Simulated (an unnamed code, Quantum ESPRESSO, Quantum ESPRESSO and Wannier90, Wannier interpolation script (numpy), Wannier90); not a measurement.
# CdAu: intrinsic spin Hall effect

How well does CdAu turn a charge current into a spin current?

Method: PBE, plane waves, spinors with spin–orbit coupling; Wannier interpolation, in Quantum ESPRESSO and Wannier90.

Most raw output is cut from this account.

**1. Set-up**

It takes space group P-6m2 (No. 187, hexagonal). The conventional cell has a = 3.090 Å, b = 3.090 Å, c = 4.601 Å, α = 90.00°, β = 90.00°, γ = 120.00°. Nearest to Cd lie 6 Au at 2.91 Å and 6 Cd at 3.09 Å. Au has 6 Cd at 2.91 Å and 6 Au at 3.09 Å nearest. Farther neighbours are not listed.

The cell is taken from the Materials Project. The cell comes from a database of computed structures and need not be a phase that has been made.

**2. Self-consistent run**

A spin Hall current needs spin–orbit coupling here, so the states are spinors from the start. The run fixes the density and the energy scale for the windows of the Wannier step.

Input file scf.in:

```
&control
  calculation = 'scf', prefix = 'w', outdir = './tmp', pseudo_dir = './pseudo'
/
&system
  ibrav = 0, nat = 2, ntyp = 2
  ecutwfc = 87
  occupations = 'smearing', smearing = 'fd', degauss = 0.003675
  nbnd = 55
  noncolin = .true., lspinorb = .true.
/
&electrons
  conv_thr = 1e-09, mixing_beta = 0.4, mixing_mode = 'plain', electron_maxstep = 100
/
CELL_PARAMETERS angstrom
 3.09033208 0.00000000 0.00000000
 -1.54516604 2.67630608 0.00000000
 0.00000000 0.00000000 4.60128205
ATOMIC_SPECIES
 Cd 1.0 Cd.upf
 Au 1.0 Au.upf
ATOMIC_POSITIONS crystal
 Cd 0.00000000 0.00000000 0.00000000
 Au 0.33333333 0.66666667 0.50000000
K_POINTS automatic
 8 8 5 0 0 0
```

The run is started by

```
$ OMP_NUM_THREADS=1 mpirun -n 4 pw.x -nk 4 -in scf.in > scf.out
```

Elapsed: 26 s, on 4 MPI ranks of Intel Xeon 6975P-C (Granite Rapids), shared host; 1.7 min of CPU time.

This step gave:

| Property | Result |
| --- | --- |
| Fermi energy | 17.64 eV |

The run, held to time reversal, converged; its Fermi energy lies at 17.64 eV on this program's zero.

**3. States along a path**

A path that lies mostly off the mesh serves as the test of the interpolation.

Input file bands.in:

```
&control
  calculation = 'bands', prefix = 'w', outdir = './tmp', pseudo_dir = './pseudo', verbosity = 'low'
/
&system
  ibrav = 0, nat = 2, ntyp = 2
  ecutwfc = 87
  occupations = 'smearing', smearing = 'fd', degauss = 0.003675
  nbnd = 55
  noncolin = .true., lspinorb = .true.
/
&electrons
  conv_thr = 1e-09, mixing_beta = 0.4, mixing_mode = 'plain', electron_maxstep = 100, diago_full_acc = .true.
/
CELL_PARAMETERS angstrom
 3.09033208 0.00000000 0.00000000
 -1.54516604 2.67630608 0.00000000
 0.00000000 0.00000000 4.60128205
ATOMIC_SPECIES
 Cd 1.0 Cd.upf
 Au 1.0 Au.upf
ATOMIC_POSITIONS crystal
 Cd 0.00000000 0.00000000 0.00000000
 Au 0.33333333 0.66666667 0.50000000
K_POINTS crystal_b
6
 0.00000000 0.00000000 0.00000000 10
 0.50000000 0.00000000 0.00000000 10
 0.33333333 0.33333333 0.00000000 10
 0.00000000 0.00000000 0.00000000 10
 0.00000000 0.00000000 0.50000000 10
 0.50000000 0.00000000 0.50000000 10
```

The run is started by

```
$ OMP_NUM_THREADS=1 mpirun -n 4 pw.x -nk 4 -in bands.in > bands.out
```

Run time: 40 s. Hardware: 4 MPI ranks.

**4. Non-self-consistent run**

This interface needs every point of a uniform mesh, without symmetry, and many empty states for the outer window.

Input file nscf.in:

```
&control
  calculation = 'nscf', prefix = 'w', outdir = './tmp', pseudo_dir = './pseudo', verbosity = 'low'
/
&system
  ibrav = 0, nat = 2, ntyp = 2
  ecutwfc = 87
  occupations = 'smearing', smearing = 'fd', degauss = 0.003675
  nbnd = 90
  noncolin = .true., lspinorb = .true.
  nosym = .true., noinv = .true.
/
&electrons
  conv_thr = 1e-09, mixing_beta = 0.4, mixing_mode = 'plain', electron_maxstep = 100, diago_full_acc = .true.
/
CELL_PARAMETERS angstrom
 3.09033208 0.00000000 0.00000000
 -1.54516604 2.67630608 0.00000000
 0.00000000 0.00000000 4.60128205
ATOMIC_SPECIES
 Cd 1.0 Cd.upf
 Au 1.0 Au.upf
ATOMIC_POSITIONS crystal
 Cd 0.00000000 0.00000000 0.00000000
 Au 0.33333333 0.66666667 0.50000000
K_POINTS crystal
75
 0.0000000000 0.0000000000 0.0000000000 0.01333333
 0.0000000000 0.0000000000 0.3333333333 0.01333333
 0.0000000000 0.0000000000 0.6666666667 0.01333333
 ... (the rest of the uniform mesh)
```

The run is started by

```
$ OMP_NUM_THREADS=1 mpirun -n 4 pw.x -nk 4 -in nscf.in > nscf.out
```

Wall time 1.9 min (4 MPI ranks); 7.4 min of CPU time.

**5. The interface to Wannier90**

Overlaps between neighbouring points give spreads and the position operator; the spin matrices serve the spin current.

Input file pw2wan.in:

```
&inputpp
  outdir = './tmp', prefix = 'w', seedname = 'w'
  write_mmn = .true., write_amn = .true., write_spn = .true., spn_formatted = .true.
/
```

The run is started by

```
$ OMP_NUM_THREADS=1 mpirun -n 4 pw2wannier90.x -in pw2wan.in > pw2wannier90.out
```

Wall time 21 s (4 MPI ranks); 85 s of CPU time.

**6. Wannier90**

Wannier90 first disentangles the subspace, then fixes the gauge.

Input file w.win:

```
num_wann = 36
num_bands = 74
exclude_bands = 1-16
dis_win_max = 52.72
dis_froz_max = 20.64
dis_num_iter = 200
dis_conv_tol = 1e-7
dis_mix_ratio = 0.8
num_iter = 200
conv_tol = 1e-6
conv_window = 4
num_print_cycles = 50
guiding_centres = true
spinors = true
spn_formatted = true
write_u_matrices = true
begin projections
f=0.000000,0.000000,0.000000:s;p;d
f=0.333333,0.666667,0.500000:s;p;d
end projections
begin unit_cell_cart
ang
 3.09033208 0.00000000 0.00000000
 -1.54516604 2.67630608 0.00000000
 0.00000000 0.00000000 4.60128205
end unit_cell_cart
begin atoms_frac
Cd 0.00000000 0.00000000 0.00000000
Au 0.33333333 0.66666667 0.50000000
end atoms_frac
mp_grid = 5 5 3
begin kpoints
 0.0000000000 0.0000000000 0.0000000000
 0.0000000000 0.0000000000 0.3333333333
 0.0000000000 0.0000000000 0.6666666667
 ... (the rest of the uniform mesh)
end kpoints
```

The run is started by

```
$ OMP_NUM_THREADS=1 mpirun -n 4 wannier90.x w > wannier90.out
```

Read from the output:

```yaml
gauge_invariant_spread: 26.53 Å²
diagonal_spread: 0.01554 Å²
off_diagonal_spread: 7.291 Å²
total_spread: 33.84 Å²
```

**7. Check of the interpolation**

Before any sum the model is held against the path.

Input file w.win:

```
(the same file with)
geninterp = true
```

The run is started by

```
$ OMP_NUM_THREADS=1 postw90.x w > geninterp.out
```

Wannier model against the run's bands. The electronic bands at the labelled points (eV, zero at the Fermi level; # counts the bands kept):

| point | #11 | #12 | #13 | #14 | #15 | #16 | #17 | #18 |
| --- | --- | --- | --- | --- | --- | --- | --- | --- |
| Γ | -2.89 | -2.89 | -1.16 | -1.16 | 2.03 | 2.03 | 14.81 | 14.81 |
| halfway | -3.01 | -3.01 | 1.87 | 1.87 | 2.48 | 2.48 | 6.96 | 6.96 |
| M | -2.26 | -2.26 | -0.44 | -0.44 | 5.14 | 5.14 | 5.74 | 5.74 |
| halfway | -1.10 | -1.07 | -0.39 | -0.29 | 4.50 | 4.61 | 5.92 | 6.24 |
| K | 0.05 | 0.14 | 0.66 | 0.76 | 1.07 | 1.23 | 7.56 | 8.24 |
| halfway | -2.87 | -2.87 | 2.58 | 2.63 | 2.67 | 2.73 | 6.51 | 6.59 |
| Γ | -2.89 | -2.89 | -1.16 | -1.16 | 2.03 | 2.03 | 14.81 | 14.81 |
| halfway | -3.16 | -3.15 | -2.93 | -2.86 | 6.14 | 6.14 | 15.14 | 15.14 |
| A | -3.39 | -3.38 | -2.92 | -2.91 | 12.27 | 12.27 | 12.46 | 12.46 |
| halfway | -3.13 | -3.12 | -2.74 | -2.74 | 8.58 | 8.59 | 9.08 | 9.10 |
| L | -1.60 | -1.59 | -0.42 | -0.41 | 1.50 | 1.50 | 2.02 | 2.03 |

The same for DFT:

| point | #11 | #12 | #13 | #14 | #15 | #16 | #17 | #18 |
| --- | --- | --- | --- | --- | --- | --- | --- | --- |
| Γ | -2.89 | -2.89 | -1.16 | -1.16 | 2.03 | 2.03 | 13.11 | 13.11 |
| M | -2.25 | -2.25 | -0.35 | -0.35 | 4.69 | 4.69 | 5.57 | 5.57 |
| K | -0.08 | -0.02 | 0.46 | 0.57 | 0.82 | 0.96 | 6.79 | 7.22 |
| Γ | -2.89 | -2.89 | -1.16 | -1.16 | 2.03 | 2.03 | 13.11 | 13.11 |
| A | -3.40 | -3.40 | -2.91 | -2.91 | 9.97 | 9.97 | 11.07 | 11.07 |
| L | -1.49 | -1.49 | -0.45 | -0.45 | 1.48 | 1.48 | 2.02 | 2.02 |

Numbers from this step:

| Property | Result |
| --- | --- |
| miss along the path near the Fermi energy, r.m.s. | 0.0766 eV |
| miss along the path near the Fermi energy, largest | 0.3216 eV |

**8. Interpolation on dense meshes**

The spin Berry curvature peaks sharply where spin–orbit coupling splits states near the Fermi energy, so the sum is repeated on finer meshes, and a temperature smooths the occupation step.

A script takes Wannier90's subspace and gauge as they are, with no iterations of its own, and reads the exact spin matrices. Pairs of states closer than 0.02 eV are damped in the spin and orbital sums (the key broadening serves the optics alone). Meshes are rounded to multiples of the Wannier mesh, and the results are averaged over the point group, which imposes its zeros and equalities. The key l_leaves_out drops the listed p shells from the orbital operator. 

Input file berry.in:

```
seed = w
model = wannier90
reduce_mesh = true
fermi_energy = 17.64349
temperature = 300
threads = 4
electrons = 23
meshes = 30 30 18  60 60 36  95 95 57
outer_window = 7.72 52.72
frozen_window = 7.72 20.64
l_leaves_out = 2 5  # p shells of the metals
broadening = 0.2
plane = -0.5 -0.5 -0.0  1 0 0  0 1 0
plane_points = 61
node_window = 0.2
node_mesh = 14
```

The run is started by

```
$ python berry.py berry.in
```

Elapsed: 42 s, on 4 threads; peak memory 0.41 GiB; 2.5 min of CPU time.

The model misses the run's bands near the Fermi energy by more than 50 meV r.m.s. or 400 meV, so its sums are not taken as properties.

Numbers from this step:

* least singular value of the projections: 0.2135
* miss along the path near the Fermi energy, r.m.s.: 0.0766 eV
* miss along the path near the Fermi energy, largest: 0.3216 eV

**9. Spin Hall conductivity by postw90**

postw90 gives one component by its own formula, as a check of size and sign.

Input file w.win:

```
(the same file with)
berry = true
berry_task = shc
shc_method = qiao
berry_kmesh = 20 20 12
shc_alpha = 2
shc_beta = 3
shc_gamma = 1
kubo_adpt_smr = false
kubo_smr_fixed_en_width = 0.02
fermi_energy_min = 16.6435
fermi_energy_max = 18.6435
fermi_energy_step = 0.1
```

The run is started by

```
$ OMP_NUM_THREADS=1 mpirun -n 4 postw90.x w > shc.out
```

T = 0 K, mesh [20, 20, 12]. The spin Hall conductivity, x:yz by shift of the Fermi energy, zero at the Fermi energy typed for the model:

| shift of the Fermi energy (eV) | spin Hall conductivity, x:yz ((hbar/e) S/cm) |
| --- | --- |
| -1.000 | 57.3 |
| -0.900 | 370 |
| -0.800 | 223 |
| -0.700 | 368 |
| -0.600 | 78.4 |
| -0.500 | 489 |
| -0.400 | 170 |
| -0.300 | 24.9 |
| -0.200 | -55.6 |
| -0.100 | 178 |
| 0.000 | 397 |
| 0.100 | 292 |
| 0.200 | -4.4 |
| 0.300 | -36.5 |
| 0.400 | 31.5 |
| 0.500 | 76 |
| 0.600 | 68.6 |
| 0.700 | 36.7 |
| 0.800 | 123 |
| 0.900 | -205 |
| 1.000 | 228 |

The scan is centred on the Fermi energy typed for the model. At zero temperature and on this coarse mesh it is a rough check.

**10. What came out**

- Hall conductivities: none obtained

No Hall value is taken from this chain: the model missed its limits, as told above.

[Logs and program files are shortened in this print: banners, set-up blocks, solver, clock and traceback lines can be left out without a mark of their own.]

[Logs are printed without paths, hosts, clocks, repeated set-up lines and the standing remarks that a program may print on its own settings, such as how far it seeks lower states.]

[Hosts, paths, dates, database ids (printed as entryN), source tags and the programs' standing remarks are cut or masked in the printed files.]

[Where a cell is said to come from a database of computed structures, the database is the Materials Project.]

[Lattice constants of own cells that a recipe calls measured were typed without a cited source.]

[This study's Quantum ESPRESSO runs used version 7.5.]
